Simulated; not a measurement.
# Simulated XPS, UPS and emission spectra of ZnS, part 2 of 3

Aim: the valence spectrum of ZnS from He I to hard X-rays, and which orbitals make each feature.

DFT, PBE, plane-wave PAW, default files, scalar-relativistic (the session's first sound run).

So far. Step 2 (The base run): At this level the gap is 2.12 eV on the path.

## (3) With LDA

This step: DFT, LDA, plane-wave PAW, default files, scalar-relativistic.

The run is repeated with LDA on the same cell, to see how much the levels hang on the functional.

File input.yaml:

```yaml
crystal:
  lattice:
    - [3.824, 0.0, 0.0]
    - [-1.912, 3.3116811441, 0.0]
    - [0.0, 0.0, 31.2]
  atoms:
    - { symbol: Zn, position: [0.6666666667, 0.3333333333, 0.2] }
    - { symbol: Zn, position: [0.3333333333, 0.6666666667, 0.7] }
    - { symbol: Zn, position: [0.6666666667, 0.3333333333, 0.9] }
    - { symbol: Zn, position: [0.3333333333, 0.6666666667, 0.4] }
    - { symbol: Zn, position: [0.6666666667, 0.3333333333, 0.6] }
    - { symbol: Zn, position: [0.3333333333, 0.6666666667, 0.1] }
    - { symbol: Zn, position: [0.0, 0.0, 0.8] }
    - { symbol: Zn, position: [0.0, 0.0, 0.3] }
    - { symbol: Zn, position: [0.0, 0.0, 0.5] }
    - { symbol: Zn, position: [0.0, 0.0, 0.0] }
    - { symbol: S, position: [0.6666666667, 0.3333333333, 0.275] }
    - { symbol: S, position: [0.3333333333, 0.6666666667, 0.775] }
    - { symbol: S, position: [0.6666666667, 0.3333333333, 0.975] }
    - { symbol: S, position: [0.3333333333, 0.6666666667, 0.475] }
    - { symbol: S, position: [0.6666666667, 0.3333333333, 0.675] }
    - { symbol: S, position: [0.3333333333, 0.6666666667, 0.175] }
    - { symbol: S, position: [0.0, 0.0, 0.875] }
    - { symbol: S, position: [0.0, 0.0, 0.375] }
    - { symbol: S, position: [0.0, 0.0, 0.575] }
    - { symbol: S, position: [0.0, 0.0, 0.075] }
kpoints:
  mp_grid: { grid: [6, 6, 1] }
  band_path:
    path:
      - [[0.0, 0.0, 0.0], [0.5, 0.0, 0.0], [0.333333, 0.333333, 0.0], [0.0, 0.0, 0.0], [0.0, 0.0, 0.5], [0.5, 0.0, 0.5], [0.333333, 0.333333, 0.5], [0.0, 0.0, 0.5]]
      - [[0.5, 0.0, 0.5], [0.5, 0.0, 0.0]]
      - [[0.333333, 0.333333, 0.5], [0.333333, 0.333333, 0.0]]
    npoints: 6
scf:
  occupations: { method: fermi_dirac, width: 0.02 }
  n_extra_bands: 40
hamiltonian:
  xc: lda
  pseudopotentials: { kind: paw }
output:
  forces: true
  stress: true
  dos:
    projected:
      site_lists:
        Zn: [0, 1, 2, 3, 4, 5, 6, 7, 8, 9]
        S: [10, 11, 12, 13, 14, 15, 16, 17, 18, 19]
    de: 0.05
    e_range: [-30, 12]
    nscf_kmesh: { grid: [12, 12, 2] }
  fatbands: true
```

The run is started by

```bash
> dft run input.yaml --threads 4 --pin off --max-ram 8192MiB --backend cpu --events-out ev --progress --plain --runs-dir out
```

Numbers of over 12 decimals in the logs are rounded to 6 here.

The log of the run:

```text
[...]
Crystal: 20 atoms, lattice volume = 395.113 Å³
Basis set: ecut = 420 eV, 7725 PW (Γ)
Bands: 130, of which v1, the nominal top of the filled ones, is band 90 counted from 1 (89 counted from 0)
Symmetry: 12 space group operations
[...]
k-points: 7 of 36
[...]
SCF iter   1: F=—  HF=-41174.068545 eV  |F-HF|=—  |Δ(HF+E_count)|=         —  Δρ=7.24e-3  dr2=2.01e-1  ethr=1.77e-3  ⟨swp⟩=6.6  Hψ=4117  notcnv=0  defer=83
[...]
SCF iter   9: F=-41174.002081 eV  HF=-41174.002081 eV  |F-HF|=8.21e-9  |Δ(HF+E_count)|=   4.77e-8  Δρ=1.89e-6  dr2=9.64e-9  ethr=5.43e-11  ⟨swp⟩=4.0  Hψ=2592  notcnv=0
SCF 1 converged in 9 iterations: F = -41174.002081 eV  dr2 = 9.64e-9
[...]
NSCF: frozen V_eff on 57 k-points
[...]
SCF converged after 9 iterations
Free energy (F): -41174.002081 eV
[...]
Internal energy: -41174.002081 eV  (E = F + TS)
E sigma→0 (E₀):  -41174.002081 eV
Fermi energy:    6.433258 eV
[...]
--- Forces (eV/Å), atoms counted from 1 ---
  atom   1  Zn     0.00000000     0.00000000    -0.00395577
  atom   2  Zn     0.00000000    -0.00000000    -0.00395577
  atom   3  Zn     0.00000000    -0.00000000    -0.01304976
  atom   4  Zn     0.00000000     0.00000000    -0.01304976
  atom   5  Zn    -0.00000000    -0.00000000    -0.00428376
  atom   6  Zn     0.00000000     0.00000000    -0.00428376
  atom   7  Zn     0.00000000    -0.00000000    -0.00431559
  atom   8  Zn     0.00000000     0.00000000    -0.00431559
  atom   9  Zn     0.00000000    -0.00000000     0.00485612
  atom  10  Zn     0.00000000     0.00000000     0.00485612
  atom  11  S     -0.00000000    -0.00000000     0.00452938
  atom  12  S     -0.00000000     0.00000000     0.00452938
  atom  13  S      0.00000000    -0.00000000     0.03325413
  atom  14  S      0.00000000     0.00000000     0.03325413
  atom  15  S     -0.00000000     0.00000000     0.00396448
  atom  16  S      0.00000000    -0.00000000     0.00396448
  atom  17  S      0.00000000     0.00000000    -0.02069044
  atom  18  S      0.00000000    -0.00000000    -0.02069044
  atom  19  S      0.00000000     0.00000000    -0.00030499
  atom  20  S     -0.00000000    -0.00000000    -0.00030499
  max |Σ_I F_I| component: 7.64e-6 eV/Å
--- Stress (GPa, compression-positive) ---
       -4.679022      -0.000000       0.000000
       -0.000000      -4.679022       0.000000
        0.000000       0.000000      -4.526195
  P = ⅓ Tr σ = -4.6281 GPa (-46.281 kbar)
--- Band table (eV; the first three rows and the last of 7) ---
  k-point 0: bands = [... 86 lower, 5.3955, 5.4801, 5.4907, 5.4907, 7.3565, 7.9852, 8.0387, 8.5045, ... 36 higher]
  k-point 1: bands = [... 86 lower, 5.1475, 5.1527, 5.2579, 5.2691, 8.5084, 8.8293, 8.9092, 9.4307, ... 36 higher]
  k-point 2: bands = [... 86 lower, 4.6791, 4.6838, 4.7573, 4.8269, 8.7694, 8.9181, 9.1434, 9.2246, ... 36 higher]
  k-point 6: bands = [... 86 lower, 3.8741, 3.8892, 3.8892, 4.0478, 9.7651, 9.8163, 9.8163, 9.8550, ... 36 higher]
```

It took 1.8 min on 4 threads of Intel Xeon Platinum 8559C (Emerald Rapids), shared host; peak memory 2.6 GiB.

Numbers from this step:

```
free energy                                    : -41174.0021 eV
Fermi energy                                   : 6.433 eV
pressure                                       : -4.628 GPa
gap on the k-mesh                              : 1.866 eV
share of occupied states in no projected shell : 0.0113 of the occupied states in the window
gap on the path                                : 1.866 eV
least direct gap on the path                   : 1.866 eV
```

Electronic bands along the path, in eV, zero at the valence-band maximum; v1 is the highest filled band, c1 the lowest empty one:

```tsv
point	v4	v3	v2	v1	c1	c2	c3	c4
Γ	-0.10	-0.01	0.00	0.00	1.87	2.49	2.55	3.01
halfway	-0.58	-0.58	-0.48	-0.45	3.33	3.56	3.76	3.92
M	-1.03	-1.03	-1.00	-0.88	3.13	3.23	3.26	3.38
halfway	-1.41	-1.27	-1.23	-1.13	3.73	3.89	4.03	4.04
K	-1.62	-1.60	-1.60	-1.44	4.27	4.33	4.33	4.36
halfway	-1.07	-0.81	-0.61	-0.47	4.04	4.08	4.11	4.23
Γ	-0.10	-0.01	0.00	0.00	1.87	2.49	2.55	3.01
halfway	-0.06	-0.06	-0.01	-0.01	1.93	2.29	2.74	3.02
A	-0.03	-0.03	-0.03	-0.03	2.08	2.08	2.92	2.92
halfway	-0.56	-0.56	-0.48	-0.48	3.41	3.41	3.89	3.89
L	-1.07	-1.07	-0.92	-0.92	3.13	3.13	3.44	3.44
halfway	-1.32	-1.32	-1.17	-1.17	3.78	3.78	4.13	4.13
H	-1.57	-1.57	-1.51	-1.51	4.22	4.22	4.40	4.40
halfway	-0.96	-0.96	-0.53	-0.53	4.07	4.07	4.12	4.12
A	-0.03	-0.03	-0.03	-0.03	2.08	2.08	2.92	2.92
jump to L	-1.07	-1.07	-0.92	-0.92	3.13	3.13	3.44	3.44
halfway	-1.11	-1.02	-0.96	-0.89	3.12	3.18	3.33	3.43
M	-1.03	-1.03	-1.00	-0.88	3.13	3.23	3.26	3.38
jump to H	-1.57	-1.57	-1.51	-1.51	4.22	4.22	4.40	4.40
halfway	-1.58	-1.58	-1.58	-1.46	4.25	4.25	4.31	4.49
K	-1.62	-1.60	-1.60	-1.44	4.27	4.33	4.33	4.36
```

Of the projections kept (Zn s, Zn d, S s, S p, not projected), the largest for each band there; the rest of the weight can lie on other orbitals:

```tsv
point	v4	v3	v2	v1	c1	c2	c3	c4
Γ	S p 0.89	S p 0.89	S p 0.89	S p 0.89	Zn s 0.63	Zn s 0.55	Zn s 0.55	Zn s 0.52
M	S p 0.89	S p 0.89	S p 0.88	S p 0.89	Zn s 0.42	not projected 0.55	not projected 0.77	not projected 0.68
K	S p 0.89	S p 0.89	S p 0.89	S p 0.90	not projected 0.59	not projected 0.72	not projected 0.72	not projected 0.66
Γ	S p 0.89	S p 0.89	S p 0.89	S p 0.89	Zn s 0.63	Zn s 0.55	Zn s 0.55	Zn s 0.52
A	S p 0.89	S p 0.89	S p 0.89	S p 0.89	Zn s 0.59	Zn s 0.59	Zn s 0.54	Zn s 0.54
L	S p 0.88	S p 0.88	S p 0.89	S p 0.89	not projected 0.52	not projected 0.52	not projected 0.56	not projected 0.56
```

Side by side:

```tsv
quantity	this run	base run	difference
gap on the path (eV)	1.8658	2.1183	-0.253
least direct gap on the path (eV)	1.8658	2.1183	-0.253
gap on the k-mesh (eV)	1.8658	2.1183	-0.253
```

The two runs differ clearly in the gap on the k-mesh: 1.87 eV against 2.12 eV.

At this level the gap is 1.87 eV on the path.

## (4) With PBEsol

This step: DFT, PBEsol, plane-wave PAW, default files, scalar-relativistic.

The run is repeated with PBEsol on the same cell, to see how much the levels hang on the functional.

input.yaml: that of step 3 with these lines changed.

```diff
@@ -38,3 +38,3 @@
 hamiltonian:
-  xc: lda
+  xc: pbesol
   pseudopotentials: { kind: paw }
```

The log of the run:

```text
[...]
Crystal: 20 atoms, lattice volume = 395.113 Å³
Basis set: ecut = 420 eV, 7725 PW (Γ), exchange–correlation on 54×54×432 points (8 copies of the dense FFT grid, shifted against one another)
Bands: 130, of which v1, the nominal top of the filled ones, is band 90 counted from 1 (89 counted from 0)
Symmetry: 12 space group operations
[...]
k-points: 7 of 36
[...]
SCF iter   1: F=—  HF=-41674.352218 eV  |F-HF|=—  |Δ(HF+E_count)|=         —  Δρ=5.55e-3  dr2=1.46e-1  ethr=1.77e-3  ⟨swp⟩=6.7  Hψ=4154  notcnv=0  defer=83
[...]
SCF iter   9: F=-41674.306024 eV  HF=-41674.306024 eV  |F-HF|=9.55e-9  |Δ(HF+E_count)|=   3.31e-8  Δρ=2.52e-6  dr2=1.90e-8  ethr=5.56e-11  ⟨swp⟩=4.1  Hψ=2652  notcnv=0
SCF 1 converged in 9 iterations: F = -41674.306024 eV  dr2 = 1.90e-8
[...]
SCF converged after 9 iterations
Free energy (F): -41674.306024 eV
[...]
Internal energy: -41674.306024 eV  (E = F + TS)
E sigma→0 (E₀):  -41674.306024 eV
Fermi energy:    6.670856 eV
[...]
--- Forces (eV/Å), atoms counted from 1 ---
  atom   1  Zn     0.00000000     0.00000000    -0.00489262
  atom   2  Zn     0.00000000    -0.00000000    -0.00489262
  atom   3  Zn     0.00000000    -0.00000000    -0.01132476
  atom   4  Zn     0.00000000     0.00000000    -0.01132476
  atom   5  Zn     0.00000000    -0.00000000    -0.00525183
  atom   6  Zn     0.00000000     0.00000000    -0.00525183
  atom   7  Zn    -0.00000000    -0.00000000    -0.00540108
  atom   8  Zn     0.00000000     0.00000000    -0.00540108
  atom   9  Zn     0.00000000    -0.00000000     0.00331484
  atom  10  Zn     0.00000000     0.00000000     0.00331484
  atom  11  S     -0.00000000    -0.00000000     0.00549561
  atom  12  S      0.00000000     0.00000000     0.00549561
  atom  13  S      0.00000000    -0.00000000     0.03203225
  atom  14  S      0.00000000     0.00000000     0.03203225
  atom  15  S      0.00000000     0.00000000     0.00488938
  atom  16  S      0.00000000    -0.00000000     0.00488938
  atom  17  S      0.00000000     0.00000000    -0.01957890
  atom  18  S      0.00000000    -0.00000000    -0.01957890
  atom  19  S      0.00000000     0.00000000     0.00072081
  atom  20  S      0.00000000    -0.00000000     0.00072081
  max |Σ_I F_I| component: 7.42e-6 eV/Å
--- Stress (GPa, compression-positive) ---
       -2.104168       0.000000      -0.000000
        0.000000      -2.104168      -0.000000
        0.000000      -0.000000      -1.952717
  P = ⅓ Tr σ = -2.0537 GPa (-20.537 kbar)
--- Band table (eV; the first three rows and the last of 7) ---
  k-point 0: bands = [... 86 lower, 5.5758, 5.6602, 5.6705, 5.6705, 7.6518, 8.2641, 8.3194, 8.7831, ... 36 higher]
  k-point 1: bands = [... 86 lower, 5.3279, 5.3337, 5.4391, 5.4494, 8.7852, 9.1027, 9.1829, 9.7010, ... 36 higher]
  k-point 2: bands = [... 86 lower, 4.8599, 4.8653, 4.9397, 5.0076, 9.0434, 9.1833, 9.4003, 9.4789, ... 36 higher]
  k-point 6: bands = [... 86 lower, 4.0569, 4.0713, 4.0713, 4.2285, 10.0132, 10.0571, 10.0571, 10.0997, ... 36 higher]
```

The job ended after 2 min (4 threads; peak memory 2.6 GiB).

This step gave:

```yaml
free_energy: -41674.3060 eV
fermi_energy: 6.671 eV
pressure: -2.054 GPa
gap_on_the_k_mesh: 1.981 eV
share_of_occupied_states_in_no_projected_shell: 0.0111 of the occupied states in the window
gap_on_the_path: 1.981 eV
least_direct_gap_on_the_path: 1.981 eV
```

Electronic bands along the path, in eV, zero at the valence-band maximum; v1 is the highest filled band, c1 the lowest empty one:

```tsv
point	v4	v3	v2	v1	c1	c2	c3	c4
Γ	-0.10	-0.01	0.00	0.00	1.98	2.59	2.65	3.11
halfway	-0.58	-0.57	-0.47	-0.45	3.43	3.65	3.85	4.00
M	-1.03	-1.03	-1.00	-0.88	3.22	3.31	3.32	3.44
halfway	-1.41	-1.26	-1.23	-1.12	3.79	3.95	4.12	4.12
K	-1.61	-1.60	-1.60	-1.44	4.34	4.39	4.39	4.43
halfway	-1.06	-0.81	-0.61	-0.47	4.13	4.18	4.20	4.31
Γ	-0.10	-0.01	0.00	0.00	1.98	2.59	2.65	3.11
halfway	-0.06	-0.06	-0.01	-0.01	2.04	2.40	2.84	3.12
A	-0.03	-0.03	-0.03	-0.03	2.19	2.19	3.02	3.02
halfway	-0.56	-0.56	-0.48	-0.48	3.51	3.51	3.97	3.97
L	-1.07	-1.07	-0.92	-0.92	3.21	3.21	3.52	3.52
halfway	-1.32	-1.32	-1.17	-1.17	3.85	3.85	4.21	4.21
H	-1.57	-1.57	-1.51	-1.51	4.28	4.28	4.47	4.47
halfway	-0.95	-0.95	-0.52	-0.52	4.16	4.16	4.21	4.21
A	-0.03	-0.03	-0.03	-0.03	2.19	2.19	3.02	3.02
jump to L	-1.07	-1.07	-0.92	-0.92	3.21	3.21	3.52	3.52
halfway	-1.11	-1.01	-0.96	-0.89	3.20	3.26	3.39	3.50
M	-1.03	-1.03	-1.00	-0.88	3.22	3.31	3.32	3.44
jump to H	-1.57	-1.57	-1.51	-1.51	4.28	4.28	4.47	4.47
halfway	-1.58	-1.58	-1.58	-1.46	4.31	4.31	4.38	4.56
K	-1.61	-1.60	-1.60	-1.44	4.34	4.39	4.39	4.43
```

Of the projections kept (Zn s, Zn d, S s, S p, not projected), the largest for each band there; the rest of the weight can lie on other orbitals:

```tsv
point	v4	v3	v2	v1	c1	c2	c3	c4
Γ	S p 0.89	S p 0.89	S p 0.89	S p 0.89	Zn s 0.63	Zn s 0.56	Zn s 0.56	Zn s 0.52
M	S p 0.89	S p 0.89	S p 0.88	S p 0.89	not projected 0.42	not projected 0.62	not projected 0.73	not projected 0.66
K	S p 0.89	S p 0.89	S p 0.89	S p 0.90	not projected 0.60	not projected 0.73	not projected 0.73	not projected 0.66
Γ	S p 0.89	S p 0.89	S p 0.89	S p 0.89	Zn s 0.63	Zn s 0.56	Zn s 0.56	Zn s 0.52
A	S p 0.89	S p 0.89	S p 0.89	S p 0.89	Zn s 0.59	Zn s 0.59	Zn s 0.54	Zn s 0.54
L	S p 0.87	S p 0.87	S p 0.89	S p 0.89	not projected 0.56	not projected 0.56	not projected 0.55	not projected 0.55
```

The DOS has structure finer than the step of the table below, so its rows give means over 1 eV, whole bins alone (the curve runs from -14.6 to 8.18 eV). Peaks (eV: height): total -11.9: 39.1, -6.2: 201, -5.8: 205; Zn 3d -6.2: 180, -5.8: 203; S 3p -6.2: 19.3, -4.6: 13.1, -1.3: 16.6, 4.5: 3.08; S 3s -11.9: 36.2; Zn 4s -12.2: 2.88, -4.6: 6.15, 4.2: 5.81, 4.9: 4.03.

* holds the states left over by the projection beside any projected weight of its own. DOS against E, zero at the valence-band maximum; means over each step; values in states/eV/cell:

```tsv
E (eV)	total	Zn 3d	S 3p	S 3s	Zn 4s	Zn 4p*
-14	0	0	0	0	0	0
-13	3.47	0.0469	0.0263	2.49	0.895	0
-12	16.5	0.718	0.0705	14.4	1.27	0.0287
-11	0	0	0	0	0	0
-10	0	0	0	0	0	0
-9	0	0	0	0	0	0
-8	0	0	0	0	0	0
-7	0.301	0.244	0.0459	1.9e-4	0.0107	3.6e-4
-6	98.9	91.2	6.14	0.320	1.08	0.149
-5	8.66	1.95	4.53	0.234	1.87	0.0805
-4	7.90	1.60	4.19	0.511	1.48	0.123
-3	9.57	1.09	7.34	0.311	0.495	0.336
-2	17.0	1.42	14.4	0.196	0.340	0.678
-1	15.5	1.31	13.4	0.0728	0.113	0.552
0	2.19	0.204	1.93	0.00385	0.00495	0.0507
1	0	0	0	0	0	0
2	0.0481	0	0.00498	0.0146	0.0278	5.1e-4
3	1.52	0.00520	0.238	0.216	0.676	0.383
4	12.9	0.0458	2.06	0.699	4.25	5.82
5	11.3	0.0367	1.96	0.245	3.14	5.91
6	12.8	0.0260	1.26	0.0793	1.69	9.74
7	14.6	0.0250	0.545	0.0328	0.453	13.6
```

This run's widths, added to any smearing of the DOS itself: Gaussian 0.45 eV, Lorentzian 0.2 eV plus 0.05 an eV of depth. Intensity against binding energy, zero at the valence-band maximum; values in % of the maximum within 13 eV:

```tsv
binding energy (eV)	21.2 eV	40.8 eV	60 eV	1486.7 eV	8047.8 eV
-1	1.06	0.349	0.347	0.390	0.722
0	6.58	1.21	1.21	1.41	2.59
1	36.4	5.52	5.50	6.61	12.9
2	37.5	5.97	5.94	7.27	16.1
3	22.5	4.79	4.75	5.81	14.8
4	16.0	6.06	6.00	7.24	21.3
5	23.1	15.0	15.0	16.0	27.9
6	98.8	99.4	99.4	99.4	96.0
7	15.1	14.2	14.2	14.3	15.0
8	3.20	2.98	2.97	3.10	4.33
9	1.42	1.34	1.33	1.53	3.57
10	0.816	0.876	0.846	1.27	5.51
11	-	1.05	0.943	2.38	16.9
12	-	3.75	3.14	11.4	95.3
13	-	1.49	1.25	4.54	38.8
14	-	0.438	0.389	1.06	7.98
```

Spectra as before, but with a recipe of its own (widths, and in some runs the light), which changes peak heights and what is resolved: Gaussian 0.45 eV, Lorentzian 0.2 eV plus 0.05 times the binding energy, unpolarised light, analyser at 45°, Fermi edge at 77 K; some photon energies differ too.

The two runs compared:

```tsv
quantity	this run	base run	difference
gap on the path (eV)	1.9813	2.1183	-0.137
least direct gap on the path (eV)	1.9813	2.1183	-0.137
gap on the k-mesh (eV)	1.9813	2.1183	-0.137
```

The two runs differ clearly in the gap on the path: 1.98 eV against 2.12 eV.

At this level the gap is 1.98 eV on the path.

(Part 2 of 3 ends here.)

[Logs are printed without paths, hosts, clocks, repeated set-up lines and the standing remarks that a program may print on its own settings, such as how far it seeks lower states.]

[Hosts, paths, dates, database ids (printed as entryN), source tags and the programs' standing remarks are cut or masked in the printed files.]

[Maps of the electrostatic potential energy from the program leave out the sawtooth potential of an applied field or a dipole correction, so their vacuum need not be flat; work functions include it.]

[Peak lists hold at most the 14 tallest peaks of each spectrum; further lines can be left out.]
